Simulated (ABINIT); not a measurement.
## Beyond one shot: AlAs (F-43m)

Aim: iterate the self-energy on AlAs (F-43m) and follow the gap from cycle to cycle.

Method: LDA and many-body steps on it, plane waves, in ABINIT 10.8.3.

**Experimental background.**

- Gap 3.018 eV: lowest direct gap at Gamma; earlier measurement quoted from literature, technique not stated; 300 K; bulk crystal (pure AlAs, literature value used as model input) (quoted in “Simultaneous Measurement of Mid-Infrared Refractive Indices in Thin-Film Heterostructures: Methodology and Results for GaAs/AlGaAs”, 2023, arxiv:2301.08293).

Report form: the programs' logs are mostly left out.

## Step 1: The structure

The structure is cubic, space group F-43m (No. 216). Conventional cell: a = 5.661 Å, b = 5.661 Å, c = 5.661 Å, α = 90.00°, β = 90.00°, γ = 90.00°. Nearest to Al lie 4 As at 2.45 Å. Nearest to As lie 4 Al at 2.45 Å. Farther neighbours are not listed.

The cell and positions come from the Crystallography Open Database and are kept as given unless a step says otherwise.

## Step 2: Empty states on the mesh, 4×4×4 mesh, 43 bands

This step: ABINIT 10.8.3; DFT, LDA, plane waves, norm-conserving pseudopotentials.

The sums over transitions need many empty states on a uniform mesh; this step solves for them.

Contents of run.abi:

```
acell 3*1.0 Angstrom
rprim 
  0.000000000000 2.830400000000 2.830400000000
  2.830400000000 0.000000000000 2.830400000000
  2.830400000000 2.830400000000 -0.000000000000
ntypat 2
znucl 13 33
natom 2
typat 1 2
xred 
  0.000000000000 0.000000000000 0.000000000000
  0.250000000000 0.250000000000 0.250000000000
pp_dirpath "pseudos"
pseudos "Al.upf, As.upf"
ecut 34
ngkpt 4 4 4
nshiftk 1
shiftk 0 0 0
kptopt 1
chksymbreak 0
iscf -2
irdden 1
istwfk *1
nband 43
nbdbuf 4
tolwfr 1e-09
nstep 60
prtvol 0
indata_prefix "in"
outdata_prefix "out"
tmpdata_prefix "tmp"
```

Started as:

```bash
OMP_NUM_THREADS=1 mpirun -n 4 abinit run.abi > log
```

Wall time 9.2 s (4 MPI ranks of Arm Neoverse V2, shared host); peak memory 0.27 GiB; 36 s of CPU time.

Numbers from this step:

```
gap                                                           : 1.351 eV
k of the valence top                                          : 0, 0, 0
k of the conduction bottom                                    : 0.5, 0.5, 0
least direct gap                                              : 1.835 eV
k points computed                                             : 8
lowest point of the top converged band, above the valence top : 35.02 eV
```

On this mesh the gap is 1.351 eV.

The density comes from a self-consistent run that is not shown.

## Step 3: Screening, 4×4×4 mesh, 39 bands, screening to 106.1 eV

The RPA dielectric matrix is built and inverted for each q.

This step: RPA screening on LDA, plane waves, norm-conserving pseudopotentials.

Edit run.abi of step 2 so:

```diff
@@ -20,10 +20,11 @@
 chksymbreak 0
-iscf -2
-irdden 1
 istwfk *1
-nband 43
-nbdbuf 4
-tolwfr 1e-09
-nstep 60
-prtvol 0
+occopt 1
+irdwfk 1
+optdriver 3
+nband 39
+ecuteps 3.9
+inclvkb 2
+awtr 1
+symchi 1
 indata_prefix "in"
```

The job ended after 5.9 s (4 MPI ranks; peak memory 0.48 GiB; 23 s of CPU time).

Numbers from this step:

```
ε∞ with local fields, on this mesh, along the program's q direction : 15.76
the same without local fields                                       : 17.67
plasma frequency                                                    : 23.39 eV
plane waves in the screening matrix                                 : 113
```

Local fields lower ε∞ by 11 %. On a Γ-centred mesh this coarse the value itself is usually too large, while a short band sum pulls it down.

## Step 4: G0W0

The self-energy is evaluated for the states that the input lists, and the levels follow from it, in one-shot runs by the linearised quasiparticle equation.

This step: G0W0 on LDA, plane waves, norm-conserving pseudopotentials.

Edit run.abi of step 3 so:

```diff
@@ -23,8 +23,17 @@
 irdwfk 1
-optdriver 3
+optdriver 4
 nband 39
+gwcalctyp 0
+ecutsigx 34
+symsigma 1
+nkptgw 2
+kptgw 
+  0.0000000000 0.0000000000 0.0000000000
+  0.5000000000 0.5000000000 0.0000000000
+bdgw 
+  7 13
+  8 11
 ecuteps 3.9
-inclvkb 2
-awtr 1
-symchi 1
+irdscr 1
+ppmodel 1
 indata_prefix "in"
```

Run time: 3.2 s. Hardware: 4 MPI ranks; peak memory 0.5 GiB.

This step gave:

| Quantity | Value |
| --- | --- |
| G0W0 gap on the points computed | 2.2 eV |
| starting gap on the mesh | 1.351 eV |
| k of the valence top | 0, 0, 0 |
| k of the conduction bottom | 0.5, 0.5, 0 |
| Z at the valence top | 0.785 |
| Z at the conduction bottom | 0.801 |
| least direct G0W0 gap on the computed points | 2.879 eV |

The gap on the mesh goes from 1.35 eV to 2.20 eV, a correction of +0.85 eV.

## Step 5: evGW0, cycle 1

This step: evGW0 on LDA, plane waves, norm-conserving pseudopotentials.

Edit run.abi of step 4 so:

```diff
@@ -25,12 +25,24 @@
 nband 39
-gwcalctyp 0
+gwcalctyp 10
 ecutsigx 34
 symsigma 1
-nkptgw 2
+nkptgw 8
 kptgw 
   0.0000000000 0.0000000000 0.0000000000
+  0.2500000000 0.0000000000 0.0000000000
+  0.5000000000 0.0000000000 0.0000000000
+  0.2500000000 0.2500000000 0.0000000000
+  0.5000000000 0.2500000000 0.0000000000
+  -0.2500000000 0.2500000000 0.0000000000
   0.5000000000 0.5000000000 0.0000000000
+  -0.2500000000 0.5000000000 0.2500000000
 bdgw 
-  7 13
-  8 11
+  1 13
+  1 13
+  1 13
+  1 13
+  1 13
+  1 13
+  1 13
+  1 13
 ecuteps 3.9
```

Run time: 20 s. Hardware: 4 MPI ranks; peak memory 0.87 GiB.

This step gave:

| Item | Value |
| --- | --- |
| quasiparticle gap on the mesh | 2.423 eV |
| gap of the density functional on the mesh | 1.351 eV |
| k of the valence top | 0, 0, 0 |
| k of the conduction bottom | 0.5, 0.5, 0 |
| Z at the valence top | 0.785 |
| Z at the conduction bottom | 0.801 |
| least direct quasiparticle gap on the computed points | 3.158 eV |

Against G0W0 in ABINIT (4×4×4 mesh, 39 bands, screening to 106.1 eV, Godby-Needs plasmon pole), the gap moves by +0.223 eV. This first cycle still uses the starting levels; it takes the full correction, at all points of the mesh, and its linearised value is 2.200 eV.

## Step 6: evGW0, cycle 2

The corrected levels of the last cycle go back in.

Edit run.abi of step 5 so:

```diff
@@ -50,2 +50,3 @@
 ppmodel 1
+irdqps 1
 indata_prefix "in"
```

The job ended after 20 s (4 MPI ranks; peak memory 0.76 GiB).

Numbers from this step:

* quasiparticle gap on the mesh: 2.314 eV
* gap of the density functional on the mesh: 1.351 eV
* k of the valence top: 0, 0, 0
* k of the conduction bottom: 0.5, 0.5, 0
* least direct quasiparticle gap on the computed points: 3 eV

Against the cycle before, the gap moves by −0.109 eV.

## Step 7: evGW0, cycle 3

run.abi is that of step 6.

It took 20 s on 4 MPI ranks; peak memory 0.87 GiB.

This step gave:

| Quantity | Value |
| --- | --- |
| quasiparticle gap on the mesh | 2.325 eV |
| gap of the density functional on the mesh | 1.351 eV |
| k of the valence top | 0, 0, 0 |
| k of the conduction bottom | 0.5, 0.5, 0 |
| least direct quasiparticle gap on the computed points | 3.019 eV |

Against the cycle before, the gap moves by +0.011 eV.

## Step 8: evGW0, cycle 4

run.abi is that of step 7.

Run time: 20 s. Hardware: 4 MPI ranks; peak memory 0.87 GiB.

Numbers from this step:

```
quasiparticle gap on the mesh                         : 2.323 eV
gap of the density functional on the mesh             : 1.351 eV
k of the valence top                                  : 0, 0, 0
k of the conduction bottom                            : 0.5, 0.5, 0
least direct quasiparticle gap on the computed points : 3.016 eV
```

Against the cycle before, the gap moves by −0.002 eV.

## Step 9: Screening, 4×4×4 mesh, 39 bands, screening to 106.1 eV

This step: RPA screening on LDA, plane waves, norm-conserving pseudopotentials.

Contents of run.abi:

```
acell 3*1.0 Angstrom
rprim 
  0.000000000000 2.830400000000 2.830400000000
  2.830400000000 0.000000000000 2.830400000000
  2.830400000000 2.830400000000 -0.000000000000
ntypat 2
znucl 13 33
natom 2
typat 1 2
xred 
  0.000000000000 0.000000000000 0.000000000000
  0.250000000000 0.250000000000 0.250000000000
pp_dirpath "pseudos"
pseudos "Al.upf, As.upf"
ecut 34
ngkpt 4 4 4
nshiftk 1
shiftk 0 0 0
kptopt 1
chksymbreak 0
istwfk *1
occopt 1
irdwfk 1
optdriver 3
nband 39
ecuteps 3.9
inclvkb 2
awtr 1
symchi 1
gwcalctyp 10
mbpt_sciss 1.142 eV
nqptdm 1
qptdm 
  0 0 0
indata_prefix "in"
outdata_prefix "out"
tmpdata_prefix "tmp"
```

The job ended after 2.8 s (4 MPI ranks; peak memory 0.13 GiB; 11 s of CPU time).

This step gave:

| Property | Result |
| --- | --- |
| ε∞ with local fields, on this mesh, along the program's q direction | 12.13 |
| the same without local fields | 13.40 |
| plasma frequency | 23.39 eV |
| plane waves in the screening matrix | 113 |

This screening uses the functional's bands under a rigid shift, the mean opening of the cycle before.

## Step 10: Screening, 4×4×4 mesh, 39 bands, screening to 106.1 eV

This step: RPA screening on LDA from quasiparticle energies, plane waves, norm-conserving pseudopotentials.

Edit run.abi of step 9 so:

```diff
@@ -29,7 +29,13 @@
 symchi 1
+irdqps 1
 gwcalctyp 10
-mbpt_sciss 1.142 eV
-nqptdm 1
+nqptdm 7
 qptdm 
-  0 0 0
+  0.2500000000 0.0000000000 0.0000000000
+  0.5000000000 0.0000000000 0.0000000000
+  0.2500000000 0.2500000000 0.0000000000
+  0.5000000000 0.2500000000 0.0000000000
+  -0.2500000000 0.2500000000 0.0000000000
+  0.5000000000 0.5000000000 0.0000000000
+  -0.2500000000 0.5000000000 0.2500000000
 indata_prefix "in"
```

Contents of mrgscr.stdin:

```
2
merged
q0_SCR
out_SCR
1
```

Started as:

```bash
OMP_NUM_THREADS=1 mpirun -n 4 abinit run.abi > log; mrgscr < mrgscr.stdin
```

The job ended after 5.4 s (4 MPI ranks; peak memory 0.45 GiB; 21 s of CPU time).

Numbers from this step:

- plasma frequency: 23.39 eV
- plane waves in the screening matrix: 113

This screening reads the quasiparticle levels of the cycle before.

## Step 11: evGW, cycle 1

This step: evGW on LDA, plane waves, norm-conserving pseudopotentials.

Edit run.abi of step 10 so:

```diff
@@ -23,12 +23,10 @@
 irdwfk 1
-optdriver 3
+optdriver 4
 nband 39
-ecuteps 3.9
-inclvkb 2
-awtr 1
-symchi 1
-irdqps 1
 gwcalctyp 10
-nqptdm 7
-qptdm 
+ecutsigx 34
+symsigma 1
+nkptgw 8
+kptgw 
+  0.0000000000 0.0000000000 0.0000000000
   0.2500000000 0.0000000000 0.0000000000
@@ -40,2 +38,15 @@
   -0.2500000000 0.5000000000 0.2500000000
+bdgw 
+  1 13
+  1 13
+  1 13
+  1 13
+  1 13
+  1 13
+  1 13
+  1 13
+ecuteps 3.9
+irdscr 1
+ppmodel 1
+irdqps 1
 indata_prefix "in"
```

Started as:

```bash
OMP_NUM_THREADS=1 mpirun -n 4 abinit run.abi > log
```

Run time: 20 s. Hardware: 4 MPI ranks; peak memory 0.87 GiB.

This step gave:

- quasiparticle gap on the mesh: 2.481 eV
- gap of the density functional on the mesh: 1.351 eV
- k of the valence top: 0, 0, 0
- k of the conduction bottom: 0.5, 0.5, 0
- least direct quasiparticle gap on the computed points: 3.167 eV

Against G0W0 in ABINIT (4×4×4 mesh, 39 bands, screening to 106.1 eV, Godby-Needs plasmon pole), the gap moves by +0.281 eV.

## Step 12: Screening, 4×4×4 mesh, 39 bands, screening to 106.1 eV

This step: RPA screening on LDA, plane waves, norm-conserving pseudopotentials.

Contents of run.abi:

```
acell 3*1.0 Angstrom
rprim 
  0.000000000000 2.830400000000 2.830400000000
  2.830400000000 0.000000000000 2.830400000000
  2.830400000000 2.830400000000 -0.000000000000
ntypat 2
znucl 13 33
natom 2
typat 1 2
xred 
  0.000000000000 0.000000000000 0.000000000000
  0.250000000000 0.250000000000 0.250000000000
pp_dirpath "pseudos"
pseudos "Al.upf, As.upf"
ecut 34
ngkpt 4 4 4
nshiftk 1
shiftk 0 0 0
kptopt 1
chksymbreak 0
istwfk *1
occopt 1
irdwfk 1
optdriver 3
nband 39
ecuteps 3.9
inclvkb 2
awtr 1
symchi 1
gwcalctyp 10
mbpt_sciss 1.319 eV
nqptdm 1
qptdm 
  0 0 0
indata_prefix "in"
outdata_prefix "out"
tmpdata_prefix "tmp"
```

Run time: 2.8 s. Hardware: 4 MPI ranks; peak memory 0.12 GiB; 11 s of CPU time.

Numbers from this step:

| Property | Result |
| --- | --- |
| ε∞ with local fields, on this mesh, along the program's q direction | 11.74 |
| the same without local fields | 12.94 |
| plasma frequency | 23.39 eV |
| plane waves in the screening matrix | 113 |

This screening uses the functional's bands under a rigid shift, the mean opening of the cycle before.

## Step 13: Screening, 4×4×4 mesh, 39 bands, screening to 106.1 eV

This step: RPA screening on LDA from quasiparticle energies, plane waves, norm-conserving pseudopotentials.

Edit run.abi of step 12 so:

```diff
@@ -29,7 +29,13 @@
 symchi 1
+irdqps 1
 gwcalctyp 10
-mbpt_sciss 1.319 eV
-nqptdm 1
+nqptdm 7
 qptdm 
-  0 0 0
+  0.2500000000 0.0000000000 0.0000000000
+  0.5000000000 0.0000000000 0.0000000000
+  0.2500000000 0.2500000000 0.0000000000
+  0.5000000000 0.2500000000 0.0000000000
+  -0.2500000000 0.2500000000 0.0000000000
+  0.5000000000 0.5000000000 0.0000000000
+  -0.2500000000 0.5000000000 0.2500000000
 indata_prefix "in"
```

mrgscr.stdin is that of step 10.

Started as:

```bash
OMP_NUM_THREADS=1 mpirun -n 4 abinit run.abi > log; mrgscr < mrgscr.stdin
```

It took 5.3 s on 4 MPI ranks; peak memory 0.45 GiB; 21 s of CPU time.

This step gave:

| Item | Value |
| --- | --- |
| plasma frequency | 23.39 eV |
| plane waves in the screening matrix | 113 |

This screening reads the quasiparticle levels of the cycle before.

## Step 14: evGW, cycle 2

This step: evGW on LDA, plane waves, norm-conserving pseudopotentials.

Edit run.abi of step 13 so:

```diff
@@ -23,12 +23,10 @@
 irdwfk 1
-optdriver 3
+optdriver 4
 nband 39
-ecuteps 3.9
-inclvkb 2
-awtr 1
-symchi 1
-irdqps 1
 gwcalctyp 10
-nqptdm 7
-qptdm 
+ecutsigx 34
+symsigma 1
+nkptgw 8
+kptgw 
+  0.0000000000 0.0000000000 0.0000000000
   0.2500000000 0.0000000000 0.0000000000
@@ -40,2 +38,15 @@
   -0.2500000000 0.5000000000 0.2500000000
+bdgw 
+  1 13
+  1 13
+  1 13
+  1 13
+  1 13
+  1 13
+  1 13
+  1 13
+ecuteps 3.9
+irdscr 1
+ppmodel 1
+irdqps 1
 indata_prefix "in"
```

Started as:

```bash
OMP_NUM_THREADS=1 mpirun -n 4 abinit run.abi > log
```

Elapsed: 20 s, on 4 MPI ranks; peak memory 0.87 GiB; 80 s of CPU time.

This step gave:

```yaml
quasiparticle_gap_on_the_mesh: 2.499 eV
gap_of_the_density_functional_on_the_mesh: 1.351 eV
k_of_the_valence_top: 0, 0, 0
k_of_the_conduction_bottom: 0.5, 0.5, 0
least_direct_quasiparticle_gap_on_the_computed_points: 3.183 eV
```

Against the cycle before, the gap moves by +0.018 eV.

## Step 15: Screening, 4×4×4 mesh, 39 bands, screening to 106.1 eV

This step: RPA screening on LDA, plane waves, norm-conserving pseudopotentials.

Contents of run.abi:

```
acell 3*1.0 Angstrom
rprim 
  0.000000000000 2.830400000000 2.830400000000
  2.830400000000 0.000000000000 2.830400000000
  2.830400000000 2.830400000000 -0.000000000000
ntypat 2
znucl 13 33
natom 2
typat 1 2
xred 
  0.000000000000 0.000000000000 0.000000000000
  0.250000000000 0.250000000000 0.250000000000
pp_dirpath "pseudos"
pseudos "Al.upf, As.upf"
ecut 34
ngkpt 4 4 4
nshiftk 1
shiftk 0 0 0
kptopt 1
chksymbreak 0
istwfk *1
occopt 1
irdwfk 1
optdriver 3
nband 39
ecuteps 3.9
inclvkb 2
awtr 1
symchi 1
gwcalctyp 10
mbpt_sciss 1.338 eV
nqptdm 1
qptdm 
  0 0 0
indata_prefix "in"
outdata_prefix "out"
tmpdata_prefix "tmp"
```

Elapsed: 2.8 s, on 4 MPI ranks; peak memory 0.13 GiB; 11 s of CPU time.

Numbers from this step:

| Property | Result |
| --- | --- |
| ε∞ with local fields, on this mesh, along the program's q direction | 11.70 |
| the same without local fields | 12.89 |
| plasma frequency | 23.39 eV |
| plane waves in the screening matrix | 113 |

This screening uses the functional's bands under a rigid shift, the mean opening of the cycle before.

## Step 16: Screening, 4×4×4 mesh, 39 bands, screening to 106.1 eV

This step: RPA screening on LDA from quasiparticle energies, plane waves, norm-conserving pseudopotentials.

Edit run.abi of step 15 so:

```diff
@@ -29,7 +29,13 @@
 symchi 1
+irdqps 1
 gwcalctyp 10
-mbpt_sciss 1.338 eV
-nqptdm 1
+nqptdm 7
 qptdm 
-  0 0 0
+  0.2500000000 0.0000000000 0.0000000000
+  0.5000000000 0.0000000000 0.0000000000
+  0.2500000000 0.2500000000 0.0000000000
+  0.5000000000 0.2500000000 0.0000000000
+  -0.2500000000 0.2500000000 0.0000000000
+  0.5000000000 0.5000000000 0.0000000000
+  -0.2500000000 0.5000000000 0.2500000000
 indata_prefix "in"
```

mrgscr.stdin is that of step 13.

Started as:

```bash
OMP_NUM_THREADS=1 mpirun -n 4 abinit run.abi > log; mrgscr < mrgscr.stdin
```

The job ended after 5.3 s (4 MPI ranks; peak memory 0.45 GiB).

Numbers from this step:

```
plasma frequency                    : 23.39 eV
plane waves in the screening matrix : 113
```

This screening reads the quasiparticle levels of the cycle before.

## Step 17: evGW, cycle 3

This step: evGW on LDA, plane waves, norm-conserving pseudopotentials.

Edit run.abi of step 16 so:

```diff
@@ -23,12 +23,10 @@
 irdwfk 1
-optdriver 3
+optdriver 4
 nband 39
-ecuteps 3.9
-inclvkb 2
-awtr 1
-symchi 1
-irdqps 1
 gwcalctyp 10
-nqptdm 7
-qptdm 
+ecutsigx 34
+symsigma 1
+nkptgw 8
+kptgw 
+  0.0000000000 0.0000000000 0.0000000000
   0.2500000000 0.0000000000 0.0000000000
@@ -40,2 +38,15 @@
   -0.2500000000 0.5000000000 0.2500000000
+bdgw 
+  1 13
+  1 13
+  1 13
+  1 13
+  1 13
+  1 13
+  1 13
+  1 13
+ecuteps 3.9
+irdscr 1
+ppmodel 1
+irdqps 1
 indata_prefix "in"
```

Started as:

```bash
OMP_NUM_THREADS=1 mpirun -n 4 abinit run.abi > log
```

The job ended after 20 s (4 MPI ranks; peak memory 0.87 GiB).

Numbers from this step:

* quasiparticle gap on the mesh: 2.500 eV
* gap of the density functional on the mesh: 1.351 eV
* k of the valence top: 0, 0, 0
* k of the conduction bottom: 0.5, 0.5, 0
* least direct quasiparticle gap on the computed points: 3.184 eV

Against the cycle before, the gap moves by +0.001 eV.

## Step 18: Side by side

Times are wall times on 4 MPI ranks of Arm Neoverse V2, shared host, good to a factor of about two. A run's time includes the screening step that it read.

```tsv
run	mesh	bands	screening cutoff (eV)	DFT gap (eV)	gap on the mesh (eV)	direct (eV)	ε∞ used	time
G0W0	4×4×4	39	106.1	1.351	2.200	2.879	15.76	9.1 s
evGW0, cycle 1	4×4×4	39	106.1	1.351	2.423	3.158	15.76	26 s
evGW0, cycle 2	4×4×4	39	106.1	1.351	2.314	3.000	15.76	26 s
evGW0, cycle 3	4×4×4	39	106.1	1.351	2.325	3.019	15.76	26 s
evGW0, cycle 4	4×4×4	39	106.1	1.351	2.323	3.016	15.76	26 s
evGW, cycle 1	4×4×4	39	106.1	1.351	2.481	3.167	12.13	28 s
evGW, cycle 2	4×4×4	39	106.1	1.351	2.499	3.183	11.74	28 s
evGW, cycle 3	4×4×4	39	106.1	1.351	2.500	3.184	11.70	28 s
```

## Step 19: Outcome

| Item | Value |
| --- | --- |
| G0W0 | 2.200 eV |
| evGW0, cycle 1 | 2.423 eV |
| evGW0, cycle 2 | 2.314 eV |
| evGW0, cycle 3 | 2.325 eV |
| evGW0, cycle 4 | 2.323 eV |
| evGW, cycle 1 | 2.481 eV |
| evGW, cycle 2 | 2.499 eV |
| evGW, cycle 3 | 2.500 eV |
| known limits | not at the basis limit; exchange with frozen shells missing; no spin-orbit coupling; coarse k mesh |

What this shows: Only the bands that the input lists are updated; the others, empty or deep, keep the functional's energies or take a rigid shift. The evGW loop starts from the last levels of evGW0, so its cycles and time come on top of those. evGW0 ends at 2.32 eV, +0.12 eV from G0W0, after 4 cycles that took 80 s beside the first screening; the last moved the gap by 0.002 eV. evGW ends at 2.50 eV, +0.30 eV from G0W0, after 3 cycles that took 85 s beside the first screening; the last moved the gap by 0.001 eV. The first cycle of evGW0 takes the full correction, without the factor Z, so it overshoots the one-shot value. Against experiment, by evGW, cycle 3: the direct gap of 3.18 eV lies +0.17 eV from the measured 3.018 eV (direct, 300 K, quoted 2023). An exciton line or allowed optical edge lies below the quasiparticle gap by the binding energy; a forbidden edge can push the onset above it. These are gaps on the mesh, at modest bands and cutoff. The calculation has static nuclei and no excitons; a measured gap holds zero-point and thermal motion, which mostly lowers it. Bands and cutoff are finite, so the gap is not at the basis limit. The miss can reach some tenths of an eV and take either sign; the mesh is an error of its own. The 4×4×4 mesh is coarse for this cell, which bears on the long-range parts of exchange and screening. The norm-conserving file of at least one element keeps a d shell over frozen s and p shells of the same row. Exchange with those shells is missing from the self-energy, an error of 0.3 to 0.9 eV in cases checked, whose sign depends on which edge lies on those atoms. In the updated screening the q = 0 part is built from Kohn-Sham bands under a rigid shift, the other q from the quasiparticle levels. The many-body steps are scalar-relativistic: spin-orbit coupling is not in them.

[Paths, hosts, dates, memory and timing lines, banners, echoed tables and standing remarks are left out of the program output.]

[Logs are printed without paths, hosts, clocks, repeated set-up lines and the standing remarks that a program may print on its own settings, such as how far it seeks lower states.]

[Runs of the session that timed out or met a known fault of the program may be left out.]

[Hosts, paths, dates, database ids (printed as entryN), source tags and the programs' standing remarks are cut or masked in the printed files.]

[G0W0 gaps are taken among the corrected bands and points alone; a level outside them can change the order at an edge.]

[Where the unnamed code stands beside ABINIT at settings called matched, ABINIT's density can come from a denser mesh and the files from another edition; pairs whose starting gaps differed by over 0.03 eV were left out, so agreement reads better than it is.]
